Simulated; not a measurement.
## In2O3 (R-3c): V_O, q = 0

Aim: the structure, spin and electronic states of V_O in In2O3 (R-3c) with charge 0. The model is a cell of 80 host atoms with 1 O taken out.

Calculated with an electronic-structure code; plane-wave PAW DFT, r2SCAN and PBEsol; relaxation and single points of a defect supercell.

## (1) Starting point

The cell holds 79 atoms: 32 In and 47 O. Its edges and angles: a = 11.607 Å, b = 11.607 Å, c = 11.607 Å, α = 56.7°, β = 56.7°, γ = 56.7°. It derives from In2O3 (space group R-3c). Nearest the centre at fractional (0.523, 0.375, 0.727): In73 at 2.13 Å, In53 at 2.13 Å, In12 at 2.26 Å, In11 at 2.26 Å, O6 at 2.83 Å, O37 at 2.83 Å, O38 at 2.95 Å, O18 at 2.95 Å.

Structure file:

```xyz
79
Lattice="5.5087 3.1804 9.7090 -5.5087 3.1804 9.7090 0.0000 -6.3609 9.7090" Properties=species:S:1:pos:R:3 pbc="T T T"
In    0.0000    0.0000    9.3634
In    0.0000    0.0000   12.4819
In    0.0000    0.0000    5.2001
In    0.0000    0.0000    2.0816
O    -1.9374   -0.1753    6.0681
O     0.8169    1.7655    6.0681
O     1.1205   -1.5902    6.0681
O     1.9374    0.1753    8.4954
O    -1.1205    1.5902    8.4954
O    -0.8169   -1.7655    8.4954
In    0.0000   -3.1804   14.2179
In    0.0000   -3.1804   17.3364
In    0.0000   -3.1804   10.0546
In    0.0000   -3.1804    6.9361
O    -1.9374   -3.3557   10.9226
O     0.8169   -1.4149   10.9226
O     1.1205   -4.7707   10.9226
O     1.9374   -3.0052   13.3499
O    -1.1205   -1.5902   13.3499
O    -0.8169   -4.9460   13.3499
In   -2.7543    1.5902   14.2179
In   -2.7543    1.5902   17.3364
In   -2.7543    1.5902   10.0546
In   -2.7543    1.5902    6.9361
O    -4.6918    1.4149   10.9226
O    -1.9374    3.3557   10.9226
O    -1.6338    0.0000   10.9226
O    -0.8169    1.7655   13.3499
O    -3.8749    3.1804   13.3499
O    -3.5713   -0.1753   13.3499
In   -2.7543   -1.5902   19.0724
In   -2.7543   -1.5902   22.1909
In   -2.7543   -1.5902   14.9091
In   -2.7543   -1.5902   11.7906
O    -4.6918   -1.7655   15.7771
O    -1.9374    0.1753   15.7771
O    -1.6338   -3.1804   15.7771
O    -0.8169   -1.4149   18.2044
O    -3.8749    0.0000   18.2044
O    -3.5713   -3.3557   18.2044
In    2.7543    1.5902   14.2179
In    2.7543    1.5902   17.3364
In    2.7543    1.5902   10.0546
In    2.7543    1.5902    6.9361
O     0.8169    1.4149   10.9226
O     3.5713    3.3557   10.9226
O     3.8749    0.0000   10.9226
O     4.6918    1.7655   13.3499
O     1.6338    3.1804   13.3499
O     1.9374   -0.1753   13.3499
In    2.7543   -1.5902   19.0724
In    2.7543   -1.5902   22.1909
In    2.7543   -1.5902   14.9091
In    2.7543   -1.5902   11.7906
O     3.5713    0.1753   15.7771
O     3.8749   -3.1804   15.7771
O     4.6918   -1.4149   18.2044
O     1.6338    0.0000   18.2044
O     1.9374   -3.3557   18.2044
In    0.0000    3.1804   19.0724
In    0.0000    3.1804   22.1909
In    0.0000    3.1804   14.9091
In    0.0000    3.1804   11.7906
O    -1.9374    3.0052   15.7771
O     0.8169    4.9460   15.7771
O     1.1205    1.5902   15.7771
O     1.9374    3.3557   18.2044
O    -1.1205    4.7707   18.2044
O    -0.8169    1.4149   18.2044
In    0.0000    0.0000   23.9269
In    0.0000    0.0000   27.0454
In    0.0000    0.0000   19.7636
In    0.0000    0.0000   16.6451
O    -1.9374   -0.1753   20.6316
O     0.8169    1.7655   20.6316
O     1.1205   -1.5902   20.6316
O     1.9374    0.1753   23.0589
O    -1.1205    1.5902   23.0589
O    -0.8169   -1.7655   23.0589
```

Known beforehand: the electronic dielectric constant, (5.22, 5.22, 4.98), and the static one, (12.14, 12.14, 15.15), computed on the host (DFPT, PBEsol, on the r2SCAN cell), and a cell off the functional's own equilibrium shifts the ionic part.

The cell's shortest repeat is 11.0 Å.

## (2) Relaxing the atoms, r2SCAN

Each atom starts 0.05 Å or so off its site in a random direction: a symmetric start keeps its symmetry, and would miss off-centre moves and Jahn–Teller distortions. Forces are taken at one point at (¼, ¼, ¼).

q0.relax/input.yaml

```yaml
crystal:
  lattice:
    - [2.75434774, 1.59022343, 4.85449674]
    - [-2.75434774, 1.59022343, 4.85449674]
    - [0.0, -3.1804468, 4.85449676]
  atoms:
    - { symbol: In, position: [0.64293421, 0.64293421, 0.64293421] }
    - { symbol: In, position: [0.85706579, 0.85706579, 0.85706579] }
    - { symbol: In, position: [0.35706579, 0.35706579, 0.35706579] }
    - { symbol: In, position: [0.14293421, 0.14293421, 0.14293421] }
    - { symbol: O, position: [0.04658888, 0.75, 0.45341112] }
    - { symbol: O, position: [0.75, 0.45341112, 0.04658888] }
    - { symbol: O, position: [0.45341112, 0.04658888, 0.75] }
    - { symbol: O, position: [0.95341112, 0.25, 0.54658888] }
    - { symbol: O, position: [0.54658888, 0.95341112, 0.25] }
    - { symbol: O, position: [0.25, 0.54658888, 0.95341112] }
  supercell: [2, 2, 2]
  defects: [{ vacancy: 54 }]
basis:
  ecutwfc: 500
  xc_grid: 2
hamiltonian:
  xc: r2scan
  pseudopotentials: { kind: paw, paw: { folder: soft_1 } }
kpoints:
  mp_grid: { grid: [1, 1, 1], shift: [0.25, 0.25, 0.25] }
scf:
  occupations: { method: fixed }
  max_iter: 80
output:
  forces: true
  charged_corrections:
    epsilon: [5.22, 5.22, 4.98]
    static_epsilon: [12.14, 12.14, 15.15]
relax:
  f_tol: 0.02
  max_steps: 80
  random_displacement: { amplitude: 0.05, seed: 4424 }
checkpoint:
  write: "../q0.relax.run"
  compress: false
  write_wavefunctions: true
  write_every: 100000
```

Command:

```sh
$ dft run input.yaml --threads 8 --pin off --max-ram 15073MiB --backend cpu --events-out ev --progress --plain --runs-dir out
```

Numbers of over 12 decimals in the logs are rounded to 6 here.

Log:

```text
[... repeated set-up lines and file paths are left out, and long positions are rounded to six places ...]
Engine: dft, aarch64-unknown-linux-gnu
Pseudopotentials: kind: paw
Pseudopotential: In, paw, valence charge 13, recommended cutoff 500 eV (meta_gga), soft_1/In.paw
Pseudopotential: O, paw, valence charge 6, recommended cutoff 500 eV (meta_gga), soft_1/O.paw
Functional definition: r2SCAN
  parameter k0 = 0.174
  parameter k1 = 0.065
  parameter a1 = 4.9479
  exchange = r2scan_x(k0 = k0, k1 = k1, a1 = a1)
  correlation = r2scan_c
Crystal: 79 atoms, lattice volume = 1020.616 Å³
Basis set: ecut = 500 eV, 25859 PW (Γ), exchange–correlation on 180×180×180 points (8 copies of the dense FFT grid, shifted against one another)
Bands: 428, of which v1, the nominal top of the filled ones, is band 349 counted from 1 (348 counted from 0)
Symmetry: 1 space group operations
k-points: 1
Non-local potential: In, projectors of the file, l = 0: 2, l = 1: 2, l = 2: 2, l = 3: 1
Non-local potential: O, projectors of the file, l = 0: 2, l = 1: 2, l = 2: 1
PAW form: soft (Blöchl's): semilocal exchange-correlation on the pseudo side does not see the compensation charge
PAW frozen core: In, regenerated for the run's functional (the file was generated under x = pbe(κ = 0.804, μ = 0.219515), c = pbe(β = 0.066725))
PAW frozen core: O, regenerated for the run's functional (the file was generated under x = pbe(κ = 0.804, μ = 0.219515), c = pbe(β = 0.066725))
PAW one-centre angular grid: In, 590 points (default); XC on 160 Gauss nodes
PAW one-centre angular grid: O, 302 points (default); XC on 160 Gauss nodes
Initial density: superposition of atomic densities (chi_scale 0.1, normalization cell, long waves kept (reshape's long-wave potential 0.30 eV rms))
Initial wavefunctions: pseudopotential atomic-orbital guess
Functional: x = r2scan, c = r2scan; τ floored in thin density (d = 2e-4 eV/Å³)
SCF iter   1: F=—  HF=-206326.920033 eV  |F-HF|=—  |Δ(HF+E_count)|=         —  Δρ=7.21e-2  dr2=3.89e1  dr2_τ=3.58e0  ethr=3.10e-3  ⟨swp⟩=5.0  Hψ=1236  notcnv=0  defer=77
preconditioner: auto → Resta (q_TF=auto, 2.561 Å⁻¹)  ε∞=4.0  [insulator: Δε(μ)=1.566 eV  Ē_g=17.706 eV  n_scr=294 (ndim 8)  ℏωp=30.7 eV  f_vac=0.000  ε∞_Penn≈4.0]
SCF iter   2: F=—  HF=-206322.521457 eV  |F-HF|=—  |Δ(HF+E_count)|=    4.40e0  Δρ=3.75e-2  dr2=9.71e0  dr2_τ=4.59e-1  ethr=3.10e-3  ⟨swp⟩=3.0  Hψ=819  notcnv=0  defer=75
SCF iter   3: F=—  HF=-206322.034083 eV  |F-HF|=—  |Δ(HF+E_count)|=   4.87e-1  Δρ=7.38e-3  dr2=6.93e-1  dr2_τ=6.11e-2  ethr=1.39e-3  ⟨swp⟩=4.0  Hψ=692  notcnv=0  defer=77
SCF iter   4: F=—  HF=-206321.991946 eV  |F-HF|=—  |Δ(HF+E_count)|=   4.21e-2  Δρ=3.43e-3  dr2=8.02e-2  dr2_τ=1.15e-2  ethr=9.92e-5  ⟨swp⟩=2.0  Hψ=816  notcnv=0  defer=77
SCF iter   5: F=—  HF=-206321.998135 eV  |F-HF|=—  |Δ(HF+E_count)|=   6.19e-3  Δρ=9.30e-4  dr2=8.20e-3  dr2_τ=4.55e-4  ethr=1.15e-5  ⟨swp⟩=2.0  Hψ=697  notcnv=0  defer=77
SCF iter   6: F=—  HF=-206322.002013 eV  |F-HF|=—  |Δ(HF+E_count)|=   3.88e-3  Δρ=6.65e-4  dr2=3.81e-3  dr2_τ=4.06e-4  ethr=1.18e-6  ⟨swp⟩=2.0  Hψ=704  notcnv=0  defer=77
SCF iter   7: F=—  HF=-206322.001280 eV  |F-HF|=—  |Δ(HF+E_count)|=   7.33e-4  Δρ=1.11e-4  dr2=1.20e-4  dr2_τ=1.21e-5  ethr=5.46e-7  ⟨swp⟩=2.0  Hψ=700  notcnv=0  defer=77
SCF iter   8: F=—  HF=-206322.001326 eV  |F-HF|=—  |Δ(HF+E_count)|=   4.58e-5  Δρ=3.77e-5  dr2=1.47e-5  dr2_τ=1.07e-6  ethr=1.72e-8  ⟨swp⟩=2.0  Hψ=685  notcnv=0  defer=77
SCF iter   9: F=-206322.001325 eV  HF=-206322.001329 eV  |F-HF|=3.70e-6  |Δ(HF+E_count)|=   2.79e-6  Δρ=2.52e-5  dr2=5.46e-6  dr2_τ=6.04e-7  ethr=1.43e-9  ⟨swp⟩=4.0  Hψ=1265  notcnv=0
SCF 1 converged in 9 iterations: F = -206322.001325 eV  dr2 = 5.46e-6
  greatest PAW one-centre occupation: 0.990 electrons in one spin orbital (limit 2), on the In atom at site 70 (counted from 0), in its partial waves of l = 2
relax step   1: F+E_penalty+E_count = -206322.00132504 eV  Δ(F+E_penalty+E_count) = +0.000e0 eV  max|allowed force component| = 1.352e0 eV/Å  Δτ_max = 0.0000 Å  (9 SCF iters, dr2 threshold 1.00e-5 eV, accepted)
[... the SCF cycles and remarks between the steps are left out from here to the last step ...]
relax step   2: F+E_penalty+E_count = -206323.09730710 eV  Δ(F+E_penalty+E_count) = -1.096e0 eV  max|allowed force component| = 4.910e-1 eV/Å  Δτ_max = 0.1137 Å  (7 SCF iters, dr2 threshold 1.00e-4 eV, accepted)
relax step   3: F+E_penalty+E_count = -206323.37357273 eV  Δ(F+E_penalty+E_count) = -2.763e-1 eV  max|allowed force component| = 7.130e-2 eV/Å  Δτ_max = 0.0657 Å  (7 SCF iters, dr2 threshold 1.51e-5 eV, accepted)
SCF iter   1: F=—  HF=-206323.362256 eV  |F-HF|=—  |Δ(HF+E_count)|=         —  Δρ=1.42e-3  dr2=3.02e-2  dr2_τ=5.69e-2  ethr=1.56e-5  ⟨swp⟩=5.0  Hψ=965  notcnv=0  defer=77
SCF iter   2: F=—  HF=-206323.375617 eV  |F-HF|=—  |Δ(HF+E_count)|=   1.34e-2  Δρ=4.60e-4  dr2=1.19e-3  dr2_τ=1.94e-4  ethr=4.32e-6  ⟨swp⟩=3.0  Hψ=772  notcnv=0  defer=77
SCF iter   3: F=—  HF=-206323.376107 eV  |F-HF|=—  |Δ(HF+E_count)|=   4.90e-4  Δρ=1.98e-4  dr2=2.33e-4  dr2_τ=2.56e-5  ethr=1.71e-7  ⟨swp⟩=2.0  Hψ=655  notcnv=0  defer=77
SCF iter   4: F=—  HF=-206323.376324 eV  |F-HF|=—  |Δ(HF+E_count)|=   2.17e-4  Δρ=8.23e-5  dr2=6.67e-5  dr2_τ=6.41e-6  ethr=3.34e-8  ⟨swp⟩=2.0  Hψ=700  notcnv=0  defer=76
SCF iter   5: F=—  HF=-206323.377857 eV  |F-HF|=—  |Δ(HF+E_count)|=   1.53e-3  Δρ=3.34e-5  dr2=1.19e-5  dr2_τ=1.10e-6  ethr=9.55e-9  ⟨swp⟩=2.0  Hψ=702  notcnv=0  defer=75
SCF iter   6: F=—  HF=-206323.377856 eV  |F-HF|=—  |Δ(HF+E_count)|=   7.49e-7  Δρ=8.93e-6  dr2=7.69e-7  dr2_τ=5.88e-8  ethr=1.71e-9  ⟨swp⟩=2.0  Hψ=700  notcnv=0  defer=75
SCF iter   7: F=—  HF=-206323.377856 eV  |F-HF|=—  |Δ(HF+E_count)|=   6.01e-7  Δρ=7.56e-6  dr2=4.86e-7  dr2_τ=5.13e-8  ethr=1.43e-11  ⟨swp⟩=4.0  Hψ=1432  notcnv=0
SCF iter   8: F=-206323.377856 eV  HF=-206323.377856 eV  |F-HF|=1.41e-8  |Δ(HF+E_count)|=   6.86e-8  Δρ=1.59e-6  dr2=3.20e-8  dr2_τ=1.85e-9  ethr=1.43e-11  ⟨swp⟩=2.0  Hψ=1481  notcnv=0
SCF 4 converged in 8 iterations: F = -206323.377856 eV  dr2 = 3.20e-8
relax step   4: F+E_penalty+E_count = -206323.37785641 eV  Δ(F+E_penalty+E_count) = -4.284e-3 eV  max|allowed force component| = 1.851e-2 eV/Å  Δτ_max = 0.0276 Å  (8 SCF iters, accepted)
NSCF: frozen V_eff on 1 k-points
the band table was solved once a step of the walk had ended and its energy, with any forces and stress, was formed, with the checks that follow a solve (1683 applications of the Hamiltonian). They found nothing against the state; [...]
iter 1 solved again at ethr=4.63e-12 eV; its pass at ethr=3.10e-3 eV (dr2=3.23e-8 eV) is discarded
SCF iter   1: F=—  HF=-206323.377856 eV  |F-HF|=—  |Δ(HF+E_count)|=         —  Δρ=1.59e-6  dr2=3.20e-8  dr2_τ=1.85e-9  ethr=4.63e-12  ⟨swp⟩=2.0  Hψ=1537  notcnv=0
SCF iter   2: F=-206323.377856 eV  HF=-206323.377856 eV  |F-HF|=4.66e-10  |Δ(HF+E_count)|=   2.12e-9  Δρ=6.95e-7  dr2=6.33e-9  dr2_τ=4.29e-10  ethr=4.58e-12  ⟨swp⟩=3.0  Hψ=1083  notcnv=0
SCF 5 converged in 2 iterations: F = -206323.377856 eV  dr2 = 6.33e-9
NSCF: frozen V_eff on 1 k-points
the band table was solved once a step of the walk had ended and its energy, with any forces and stress, was formed, with the checks that follow a solve (1188 applications of the Hamiltonian). They found nothing against the state; [...]
SCF converged after 2 iterations
Free energy (F): -206323.377856 eV
Harris-Foulkes:  -206323.377856 eV  (|F-HF|=4.66e-10)
Internal energy: -206323.377856 eV  (E = F + TS)
E sigma→0 (E₀):  -206323.377856 eV
Fermi energy:    9.991611 eV
--- Per-component energies (eV) ---
  E_band       = -273.071414
  E_kinetic    = 15034.326104
  E_local      = -45398.910717  (includes V_loc(G=0)·N_el)
  E_nonlocal   = 13005.372952
  E_hartree    = 17928.747639
  E_xc         = -7496.164864
  E_vxc        = -7751.658430  (∫ρ·V_xc dr)
  E_paw        = -143443.142602  (= ΣΔE_a)
  E_vpaw       = -11519.787081  (= ΣTr[D̂ρ^β])
  E_aug_tail   = 0.009271  (compensation charges beyond the density's cutoff)
  E_vtau       = 500.081807  (kinetic-family band-sum trace: ∫τ·v_τ [+ j·A + Jᵃ·Aᵃ] dr)
  E_ewald      = -55983.011994
  E_core_change = 29.396354  (= ΣΔE_core)
  E_smearing   = -0.000000  (= −TS)
  E_closure    = 0.000000  (closes the sum)
  Σ components = -206323.377856   (vs F -206323.377856, Δ=0.00e0)
--- Forces (eV/Å), atoms counted from 1 ---
  atom   1  In    -0.00161676     0.00214923    -0.00053934
  atom   2  In    -0.00572794     0.00511723    -0.00829989
  [... 3 atoms left out ...]
  atom   6  O      0.00098438     0.00227718     0.00219675
  [... 4 atoms left out ...]
  atom  11  In    -0.00218034    -0.00470819     0.00488188
  atom  12  In     0.00082004    -0.00773112    -0.00430463
  [... 5 atoms left out ...]
  atom  18  O     -0.00016149     0.01197589     0.01057135
  [... 18 atoms left out ...]
  atom  37  O      0.00265979     0.00373196    -0.00249107
  atom  38  O      0.01350253     0.00698008    -0.01279568
  [... 14 atoms left out ...]
  atom  53  In     0.01426713    -0.01015280    -0.01261101
  [... 4 atoms left out ...]
  atom  58  O     -0.00823593    -0.00086660    -0.00938885
  atom  59  O     -0.00219386    -0.00055326     0.00108943
  [... 13 atoms left out ...]
  atom  73  In    -0.01718081     0.00978893     0.01316726
  [... 6 atoms left out ...]
  max |Σ_I F_I| component: 3.60e-4 eV/Å
--- Band table (eV) ---
  k-point 0: bands = ["-10.0208", "-9.7506", "-9.6795", "-9.6580", [... 420 left out ...] "19.3682", "19.5788", "19.7463", "19.7743"]
--- Relaxed structure (4 steps of the walk, 4 accepted, 0 SCFs on fresh bases) ---
  F+E_penalty+E_count = -206323.37785641 eV   max|allowed force component| = 1.851e-2 eV/Å
  atoms:
    - { symbol: In, position: [0.321522, 0.320255, 0.324405] }
    - { symbol: In, position: [0.429165, 0.429397, 0.427345] }
    [... 3 atoms left out ...]
    - { symbol: O, position: [0.378874, 0.230344, 0.014471] }
    [... 4 atoms left out ...]
    - { symbol: In, position: [0.312510, 0.318824, 0.825617] }
    - { symbol: In, position: [0.424479, 0.430965, 0.937484] }
    [... 5 atoms left out ...]
    - { symbol: O, position: [0.476673, 0.128032, 0.773053] }
    [... 18 atoms left out ...]
    - { symbol: O, position: [0.235562, 0.519432, 0.871208] }
    - { symbol: O, position: [0.477002, 0.621794, 0.773430] }
    [... 14 atoms left out ...]
    - { symbol: In, position: [0.679829, 0.178641, 0.676441] }
    [... 4 atoms left out ...]
    - { symbol: O, position: [0.772896, 0.474822, 0.625258] }
    - { symbol: O, position: [0.624597, 0.273937, 0.972330] }
    [... 13 atoms left out ...]
    - { symbol: In, position: [0.573624, 0.570995, 0.570322] }
    [... 6 atoms left out ...]
```

It took 1.7 min on 8 threads of Arm Neoverse V2, shared host; peak memory 3.7 GiB; 13 min of CPU time.

Step by step:

| step | energy less that of the first step (eV) | largest force component (eV/Å) |
| --- | --- | --- |
| 1 | 0.0000 | 1.3523 |
| 2 | -1.0960 | 0.4910 |
| 3 | -1.3722 | 0.0713 |
| 4 | -1.3765 | 0.0185 |

The atoms that moved most (Å, from the sites as typed, ahead of the random displacement, the mean shift of all atoms taken out):

```
atom      dx      dy      dz  length
In11  -0.038  -0.066  -0.072   0.105
In12  -0.039  -0.065   0.072   0.104
  O6  -0.002   0.077  -0.012   0.078
 O37   0.067   0.037   0.012   0.077
 O20  -0.031  -0.039  -0.009   0.050
  O9  -0.018  -0.046   0.009   0.050
 O59  -0.009   0.026  -0.040   0.048
 O19   0.026   0.005   0.039   0.047
```

The largest force component ends at 0.0185 eV/Å, within the tolerance of 0.02 eV/Å. The energy fell by 1.38 eV, counted from the randomly displaced start.

The atoms nearest to the centre after the run:

```
atom  distance (Å)
In73         2.137
In53         2.140
In12         2.359
In11         2.361
 O37         2.749
  O6         2.750
 O38         2.913
 O18         2.914
```

(Part 1 of 2 ends here.)

[Logs are printed without paths, hosts, clocks, repeated set-up lines and the standing remarks that a program may print on its own settings, such as how far it seeks lower states.]

[Hosts, paths, dates, database ids (printed as entryN), source tags and the programs' standing remarks are cut or masked in the printed files.]

[A defect's name tells the site on which it was built; relaxed atoms can leave that site.]

[For some hosts the program warned that the k-mesh of the response run may be too coarse for force constants and the static dielectric constant; such warnings are not shown here.]
